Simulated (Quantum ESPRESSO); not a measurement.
# Bands by layer and vacuum level of monolayer CdCl2, part 3 of 6

Wanted: the bands by layer, the work function or ionisation potential, and valence spectra of monolayer CdCl2. Spin–orbit coupling is left out of the bands unless a step names it.

Quantum ESPRESSO 7.5; DFT, PBEsol, plane waves, ultrasoft GBRV pseudopotentials, scalar-relativistic.

So far, gap on the k-mesh (eV): step 2 (the crystal that the slab is cut from) 2.83.

## (4) Self-consistent run

The self-consistent run comes first.

Contents of scf.in:

```
&control
  calculation = 'scf'
  prefix = 'pes'
  outdir = './tmp'
  pseudo_dir = './pp'
  tprnfor = .true.
/
&system
  ibrav = 0
  nat = 3
  ntyp = 2
  ecutwfc = 40.0
  ecutrho = 200.0
  occupations = 'smearing'
  nbnd = 21
  smearing = 'fd'
  degauss = 0.00147
/
&electrons
  conv_thr = 1.8e-08
  mixing_beta = 0.3
  electron_maxstep = 120
  mixing_mode = 'local-TF'
/
ATOMIC_SPECIES
Cl 35.4500 cl_pbesol_v1.4.uspp.F.UPF
Cd 112.4140 cd_pbesol_v1.uspp.F.UPF
CELL_PARAMETERS angstrom
 3.892983580 -0.000029610 0.000000000
 0.006179200 3.891598610 0.000000000
 0.000000000 0.000000000 17.820760460
ATOMIC_POSITIONS crystal
Cl 0.338850960 0.169149410 0.584808050
Cd 0.839340730 0.166960780 0.499961900
Cl 0.835012190 0.667192940 0.415102280
K_POINTS automatic
8 8 1 0 0 0
```

Command:

```bash
> OMP_NUM_THREADS=1 mpirun -n 4 pw.x -nk 4 -in scf.in > scf.out
```

Output:

```text
[banner, memory and clock lines left out]
Program PWSCF v.7.5 starts

          URL

     G-vector sticks info

     bravais-lattice index     =            0
     lattice parameter (alat)  =       7.3567  a.u.
     unit-cell volume          =    1821.9374 (a.u.)^3
     number of atoms/cell      =            3
     number of atomic types    =            2
     number of electrons       =        26.00
     number of Kohn-Sham states=           21
     kinetic-energy cutoff     =      40.0000  Ry
     charge density cutoff     =     200.0000  Ry
     scf convergence threshold =      1.8E-08
     mixing beta               =       0.3000
     number of iterations used =            8  local-TF  mixing
     Exchange-correlation= SLA  PW   PSX  PSC
                           (   1   4  10   8   0   0   0)

     celldm(1)=   7.356673  celldm(2)=   0.000000  celldm(3)=   0.000000
     celldm(4)=   0.000000  celldm(5)=   0.000000  celldm(6)=   0.000000

     crystal axes: (cart. coord. in units of alat)
               a(1) = (   1.000000  -0.000008   0.000000 )
               a(2) = (   0.001587   0.999644   0.000000 )
               a(3) = (   0.000000   0.000000   4.577661 )

     reciprocal axes: (cart. coord. in units 2 pi/alat)
               b(1) = (  1.000000 -0.001588  0.000000 )
               b(2) = (  0.000008  1.000356 -0.000000 )
               b(3) = ( -0.000000  0.000000  0.218452 )

     PseudoPot. # 1 for Cl read from file:
     ./pp/cl_pbesol_v1.4.uspp.F.UPF
     Pseudo is Ultrasoft + core correction, Zval =  7.0
     Generated by new atomic code, or converted to UPF format
     Using radial grid of  909 points,  6 beta functions with:
                l(1) =   0
                l(2) =   0
                l(3) =   1
                l(4) =   1
                l(5) =   2
                l(6) =   2
     Q(r) pseudized with  8 coefficients,  rinner =    1.300   1.300   1.300
                                                       1.300   1.300

     PseudoPot. # 2 for Cd read from file:
     ./pp/cd_pbesol_v1.uspp.F.UPF
     Pseudo is Ultrasoft + core correction, Zval = 12.0
     Generated by new atomic code, or converted to UPF format
     Using radial grid of  889 points,  6 beta functions with:
                l(1) =   0
                l(2) =   0
                l(3) =   1
                l(4) =   1
                l(5) =   2
                l(6) =   2
     Q(r) pseudized with  6 coefficients,  rinner =    1.000   1.000   1.000
                                                       1.000   1.000

     atomic species   valence    mass     pseudopotential
     Cl                7.00    35.45000     Cl( 1.00)
     Cd               12.00   112.41400     Cd( 1.00)

     No symmetry found

   Cartesian axes

     site n.     atom                  positions (alat units)
         1        Cl     tau(   1) = (   0.3391194   0.1690867   2.6770532  )
         2        Cd     tau(   2) = (   0.8396057   0.1668950   2.2886563  )
         3        Cl     tau(   3) = (   0.8360712   0.6669492   1.9001977  )

     number of k points=    34  Fermi-Dirac smearing, width (Ry)=  0.0015
                       cart. coord. in units 2pi/alat
        k(    1) = (   0.0000000   0.0000000   0.0000000), wk =   0.0312500
        k(    2) = (   0.0000010   0.1250445   0.0000000), wk =   0.0625000
        k(    3) = (   0.0000019   0.2500890   0.0000000), wk =   0.0625000
        k(    4) = (   0.0000029   0.3751335   0.0000000), wk =   0.0625000
        k(    5) = (  -0.0000038  -0.5001779   0.0000000), wk =   0.0312500
        k(    6) = (   0.1250000  -0.0001985   0.0000000), wk =   0.0625000
        k(    7) = (   0.1250009   0.1248460   0.0000000), wk =   0.0625000
        k(    8) = (   0.1250019   0.2498905   0.0000000), wk =   0.0625000
        k(    9) = (   0.1250029   0.3749350   0.0000000), wk =   0.0625000
        k(   10) = (   0.1249962  -0.5003764   0.0000000), wk =   0.0625000
        k(   11) = (   0.1249971  -0.3753319   0.0000000), wk =   0.0625000
        k(   12) = (   0.1249981  -0.2502874   0.0000000), wk =   0.0625000
        k(   13) = (   0.1249990  -0.1252430   0.0000000), wk =   0.0625000
        k(   14) = (   0.2500000  -0.0003970   0.0000000), wk =   0.0625000
        k(   15) = (   0.2500009   0.1246475   0.0000000), wk =   0.0625000
        k(   16) = (   0.2500019   0.2496920   0.0000000), wk =   0.0625000
[...]
k(   27) = (   0.3749971  -0.3757289   0.0000000), wk =   0.0625000
        k(   28) = (   0.3749981  -0.2506844   0.0000000), wk =   0.0625000
        k(   29) = (   0.3749990  -0.1256399   0.0000000), wk =   0.0625000
        k(   30) = (  -0.5000000   0.0007939   0.0000000), wk =   0.0312500
        k(   31) = (  -0.4999990   0.1258384   0.0000000), wk =   0.0625000
        k(   32) = (  -0.4999981   0.2508829   0.0000000), wk =   0.0625000
        k(   33) = (  -0.4999971   0.3759274   0.0000000), wk =   0.0625000
        k(   34) = (  -0.5000038  -0.4993840   0.0000000), wk =   0.0312500

     Dense  grid:    87083 G-vectors     FFT dimensions: (  36,  36, 160)

     Smooth grid:    62303 G-vectors     FFT dimensions: (  30,  30, 135)

     Check: negative core charge=   -0.000001

     Initial potential from superposition of free atoms

     starting charge      25.4999, renormalised to      26.0000

     negative rho (up, down):  5.215E-02 0.000E+00
     Starting wfcs are   17 randomized atomic wfcs +    4 random wfcs

     per-process dynamical memory:    75.4 Mb

     Self-consistent Calculation

     iteration #  1     ecut=    40.00 Ry     beta= 0.30
     Davidson diagonalization with overlap
     ethr =  1.00E-02,  avg # of iterations =  8.4

     Threshold (ethr) on eigenvalues was too large:
     Diagonalizing with lowered threshold

     Davidson diagonalization with overlap
     ethr =  1.73E-04,  avg # of iterations =  5.6

     negative rho (up, down):  5.165E-02 0.000E+00

     total energy              =    -181.11816033 Ry
     estimated scf accuracy    <       0.04615781 Ry

     iteration #  2     ecut=    40.00 Ry     beta= 0.30
     Davidson diagonalization with overlap
     ethr =  1.78E-04,  avg # of iterations =  1.0

     negative rho (up, down):  5.051E-02 0.000E+00

     total energy              =    -181.10481696 Ry
     estimated scf accuracy    <       0.02937673 Ry

     iteration #  3     ecut=    40.00 Ry     beta= 0.30
     Davidson diagonalization with overlap
     ethr =  1.13E-04,  avg # of iterations =  2.0

     negative rho (up, down):  5.071E-02 0.000E+00

     total energy              =    -181.10918078 Ry
[...]
estimated scf accuracy    <       0.00000529 Ry

     iteration # 10     ecut=    40.00 Ry     beta= 0.30
     Davidson diagonalization with overlap
     ethr =  2.04E-08,  avg # of iterations =  1.0

     negative rho (up, down):  5.073E-02 0.000E+00

     total energy              =    -181.10909739 Ry
     estimated scf accuracy    <       0.00000466 Ry

     iteration # 11     ecut=    40.00 Ry     beta= 0.30
     Davidson diagonalization with overlap
     ethr =  1.79E-08,  avg # of iterations =  2.7

     negative rho (up, down):  5.072E-02 0.000E+00

     total energy              =    -181.10909912 Ry
     estimated scf accuracy    <       0.00000088 Ry

     iteration # 12     ecut=    40.00 Ry     beta= 0.30
     Davidson diagonalization with overlap
     ethr =  3.37E-09,  avg # of iterations =  1.3

     negative rho (up, down):  5.070E-02 0.000E+00

     total energy              =    -181.10909871 Ry
     estimated scf accuracy    <       0.00000079 Ry

     iteration # 13     ecut=    40.00 Ry     beta= 0.30
     Davidson diagonalization with overlap
     ethr =  3.06E-09,  avg # of iterations =  2.0

     negative rho (up, down):  5.067E-02 0.000E+00

     End of self-consistent calculation

          k = 0.0000 0.0000 0.0000 (  7867 PWs)   bands (ev):

   -18.2105 -17.9880 -11.3910 -11.3897 -11.1801 -11.1261 -10.8812  -7.3913
    -5.8296  -5.8258  -5.3230  -4.8688  -4.8672  -1.1945   1.1183   2.5349
     2.8184   3.5406   4.2522   4.7134   5.0133

          k = 0.0000 0.1250 0.0000 (  7842 PWs)   bands (ev):

   -18.1857 -17.9805 -11.3867 -11.3802 -11.1359 -11.0985 -10.8975  -7.4447
    -6.0833  -5.7779  -5.3455  -5.0369  -4.8733  -0.9475   1.4614   2.6637
     2.8994   3.5379   4.0696   4.7605   5.0072

          k = 0.0000 0.2501 0.0000 (  7801 PWs)   bands (ev):

   -18.1220 -17.9651 -11.3770 -11.3429 -11.0531 -11.0012 -10.9361  -7.6865
    -6.5150  -5.6485  -5.5107  -5.2694  -4.8905  -0.4647   2.2301   2.7009
     3.1451   3.6356   4.1759   4.9579   5.2128

          k = 0.0000 0.3751 0.0000 (  7755 PWs)   bands (ev):

   -18.0473 -17.9597 -11.3672 -11.2951 -10.9742 -10.9548 -10.8908  -8.0983
    -6.7541  -5.6723  -5.5028  -5.4257  -4.9226  -0.0954   2.3322   3.1940
     3.7724   4.1674   4.5855   4.8534   5.2637

          k =-0.0000-0.5002 0.0000 (  7734 PWs)   bands (ev):

   -18.0014 -17.9722 -11.3631 -11.2743 -10.9897 -10.8963 -10.8473  -8.3062
    -6.8278  -5.6767  -5.5298  -5.4340  -4.9440   0.0186   2.3022   3.6721
     4.3387   4.3775   4.7952   4.9680   5.0385

          k = 0.1250-0.0002 0.0000 (  7839 PWs)   bands (ev):

   -18.1857 -17.9805 -11.3868 -11.3801 -11.1361 -11.0983 -10.8974  -7.4448
    -6.0847  -5.7761  -5.3458  -5.0381  -4.8718  -0.9473   1.4611   2.6635
     2.8991   3.5374   4.0687   4.7607   5.0120

          k = 0.1250 0.1248 0.0000 (  7803 PWs)   bands (ev):

   -18.1617 -17.9725 -11.3808 -11.3635 -11.0948 -11.0782 -10.9145  -7.4839
    -6.0930  -5.9703  -5.3800  -5.0538  -5.0201  -0.6986   1.7960   2.7900
     2.9860   3.5219   4.1457   4.3444   5.2062

          k = 0.1250 0.2499 0.0000 (  7792 PWs)   bands (ev):

   -18.1001 -17.9558 -11.3598 -11.3211 -11.0293 -10.9874 -10.9527  -7.6847
    -6.4803  -5.8924  -5.5466  -5.2829  -5.0426  -0.2140   2.5458   2.7598
     3.2358   3.6150   4.2533   4.5251   5.4093

          k = 0.1250 0.3749 0.0000 (  7767 PWs)   bands (ev):

[...]
3.7652   4.1731   4.4745   4.8444   5.3699

          k = 0.1250-0.5004 0.0000 (  7775 PWs)   bands (ev):

[...]
4.2240   4.3151   4.8435   5.0919   5.2204

          k = 0.1250-0.3753 0.0000 (  7771 PWs)   bands (ev):

[...]
3.7688   4.1731   4.4789   4.8428   5.3761

          k = 0.1250-0.2503 0.0000 (  7791 PWs)   bands (ev):

[...]
3.2376   3.6132   4.2563   4.5239   5.4111

          k = 0.1250-0.1252 0.0000 (  7817 PWs)   bands (ev):

[...]
2.9866   3.5192   4.1433   4.3461   5.2078

          k = 0.2500-0.0004 0.0000 (  7799 PWs)   bands (ev):

[...]
3.1446   3.6352   4.1755   4.9615   5.2119

          k = 0.2500 0.1246 0.0000 (  7794 PWs)   bands (ev):

[...]
3.2355   3.6151   4.2531   4.5261   5.4089

          k = 0.2500 0.2497 0.0000 (  7772 PWs)   bands (ev):

[...]
3.3869   3.7815   4.6039   4.6355   5.6255

          k = 0.2500 0.3747 0.0000 (  7781 PWs)   bands (ev):

[...]
k = 0.2500-0.5006 0.0000 (  7777 PWs)   bands (ev):

[...]
k = 0.2500-0.3755 0.0000 (  7779 PWs)   bands (ev):

[...]
k = 0.2500-0.2505 0.0000 (  7774 PWs)   bands (ev):

[...]
k = 0.2500-0.1254 0.0000 (  7789 PWs)   bands (ev):

[...]
k = 0.3750-0.0006 0.0000 (  7757 PWs)   bands (ev):

[...]
k = 0.3750 0.1244 0.0000 (  7767 PWs)   bands (ev):

[...]
k = 0.3750 0.2495 0.0000 (  7783 PWs)   bands (ev):

[...]
k = 0.3750 0.3745 0.0000 (  7778 PWs)   bands (ev):

[...]
k = 0.3750-0.5008 0.0000 (  7748 PWs)   bands (ev):

[...]
k = 0.3750-0.3757 0.0000 (  7776 PWs)   bands (ev):

[...]
4.5315   4.8080   5.3398   6.2130   6.3783

          k = 0.3750-0.2507 0.0000 (  7781 PWs)   bands (ev):

[...]
4.0886   4.4129   4.8820   5.2189   5.6676

          k = 0.3750-0.1256 0.0000 (  7771 PWs)   bands (ev):

[...]
3.7683   4.1727   4.4792   4.8425   5.3764

          k =-0.5000 0.0008 0.0000 (  7734 PWs)   bands (ev):

[...]
4.3381   4.3764   4.7977   4.9667   5.0372

          k =-0.5000 0.1258 0.0000 (  7775 PWs)   bands (ev):

   -17.9857 -17.9582 -11.3380 -11.2397 -11.0195 -10.8842 -10.8429  -8.2627
    -6.7500  -5.8553  -5.5926  -5.5436  -5.0851   0.2687   2.3393   3.5326
     4.2247   4.3147   4.8426   5.0905   5.2197

          k =-0.5000 0.2509 0.0000 (  7769 PWs)   bands (ev):

   -17.9434 -17.9268 -11.2560 -11.1576 -11.0810 -10.8652 -10.8352  -8.1738
    -6.5430  -6.3989  -5.7625  -5.6002  -5.4002   0.7195   2.2456   2.6766
     4.3126   5.0696   5.1438   5.4814   5.7202

          k =-0.5000 0.3759 0.0000 (  7748 PWs)   bands (ev):

   -17.9009 -17.8950 -11.1408 -11.1364 -11.0730 -10.8511 -10.8368  -8.1640
    -6.7669  -6.2755  -5.9729  -5.7441  -5.6552   1.0226   1.9680   2.0428
     4.5199   5.5905   5.8595   6.1078   6.3388

          k =-0.5000-0.4994 0.0000 (  7772 PWs)   bands (ev):

   -17.8832 -17.8817 -11.1586 -11.0834 -11.0285 -10.8461 -10.8456  -8.2141
    -6.8201  -6.1017  -6.0976  -5.8672  -5.7550   1.1153   1.8258   1.8284
     4.6141   6.3335   6.3803   6.3860   6.6661

     the Fermi energy is    -2.6126 ev

!    total energy              =    -181.10909896 Ry
     estimated scf accuracy    <       0.00000001 Ry
     smearing contrib. (-TS)   =       0.00000000 Ry
     internal energy E=F+TS    =    -181.10909896 Ry

     The total energy is F=E-TS. E is the sum of the following terms:
     one-electron contribution =    -569.88179147 Ry
     hartree contribution      =     293.99244364 Ry
     xc contribution           =     -57.74121843 Ry
     ewald contribution        =     152.52146730 Ry

     convergence has been achieved in  13 iterations

     negative rho (up, down):  5.067E-02 0.000E+00

     Forces acting on atoms (cartesian axes, Ry/au):

     atom    1 type  1   force =    -0.00002033   -0.00005198    0.00128151
     atom    2 type  2   force =    -0.00008099    0.00002029    0.00009343
     atom    3 type  1   force =     0.00010132    0.00003169   -0.00137494

     Total force =     0.001888     Total SCF correction =     0.000021

     XML data file, charge density, pseudopotentials, collected wavefunctions

                                        0.00s GPU  (     531 calls)
```

It took 33 s on 4 MPI ranks of Intel Xeon Platinum 8488C (Sapphire Rapids), shared host; 2.2 min of CPU time.

This step gave:

```yaml
free_energy: -2464.1148 eV
```

## (5) Planar potential and vacuum level

pp.x writes the bare plus Hartree potential and average.x takes its planar mean, whose flat part in the vacuum is the vacuum level.

Contents of pp.in:

```
&inputpp
  prefix = 'pes'
  outdir = './tmp'
  filplot = 'v.dat'
  plot_num = 11
/
```

Contents of average.in:

```
1
v.dat
1.0
400
3
3.779
```

Command:

```bash
> OMP_NUM_THREADS=1 pp.x -in pp.in > pp.out
> OMP_NUM_THREADS=1 average.x < average.in > average.out
```

Output:

```text
[banner, memory and clock lines left out]
Program POST-PROC v.7.5 starts

          URL

     ./tmp/pes.save/

     IMPORTANT: XC functional enforced from input :
     Exchange-correlation= PBESOL
                           (   1   4  10   8   0   0   0)
     Any further DFT definition will be discarded
     Please, verify this is what you really want

     G-vector sticks info

     Check: negative core charge=   -0.000001

     negative rho (up, down):  5.067E-02 0.000E+00

     Calling punch_plot, plot_num =  11
     Writing data to file  v.dat
     Message from routine chdens:
     namelist plot not found or invalid, exiting
```

Elapsed: 3.8 s, on 1 MPI rank.

Numbers from this step:

```
ionisation potential, upper face                                    : 7.872 eV
upper vacuum level less the lowest empty level (Kohn–Sham affinity) : 4.199 eV
ionisation potential, lower face                                    : 7.872 eV
```

From the valence-band maximum. Table of planar mean, electrostatic potential by z:

| z (Å) | planar mean, electrostatic potential (eV) |
| --- | --- |
| 0.0 | 7.87 |
| 0.5 | 7.87 |
| 1.0 | 7.87 |
| 1.5 | 7.87 |
| 2.0 | 7.87 |
| 2.5 | 7.87 |
| 3.0 | 7.87 |
| 3.5 | 7.87 |
| 4.0 | 7.87 |
| 4.5 | 7.87 |
| 5.0 | 7.86 |
| 5.5 | 7.82 |
| 6.0 | 7.61 |
| 6.5 | 6.43 |
| 7.0 | 0.519 |
| 7.5 | -4.71 |
| 8.0 | 0.642 |
| 8.5 | -1.28 |
| 9.0 | -2.76 |
| 9.5 | -0.138 |
| 10.0 | -0.940 |
| 10.5 | -4.52 |
| 11.0 | 3.66 |
| 11.5 | 7.10 |
| 12.0 | 7.73 |
| 12.5 | 7.85 |
| 13.0 | 7.87 |
| 13.5 | 7.87 |
| 14.0 | 7.87 |
| 14.5 | 7.87 |
| 15.0 | 7.87 |
| 15.5 | 7.87 |
| 16.0 | 7.87 |
| 16.5 | 7.87 |
| 17.0 | 7.87 |
| 17.5 | 7.87 |

[end of part 3 of 6]

[Logs are printed without paths, hosts, clocks, repeated set-up lines and the standing remarks that a program may print on its own settings, such as how far it seeks lower states.]

[Hosts, paths, dates, database ids (printed as entryN), source tags and the programs' standing remarks are cut or masked in the printed files.]

[Maps of the electrostatic potential energy from the unnamed code leave out the sawtooth potential of an applied field or a dipole correction, so their vacuum need not be flat; work functions include it.]
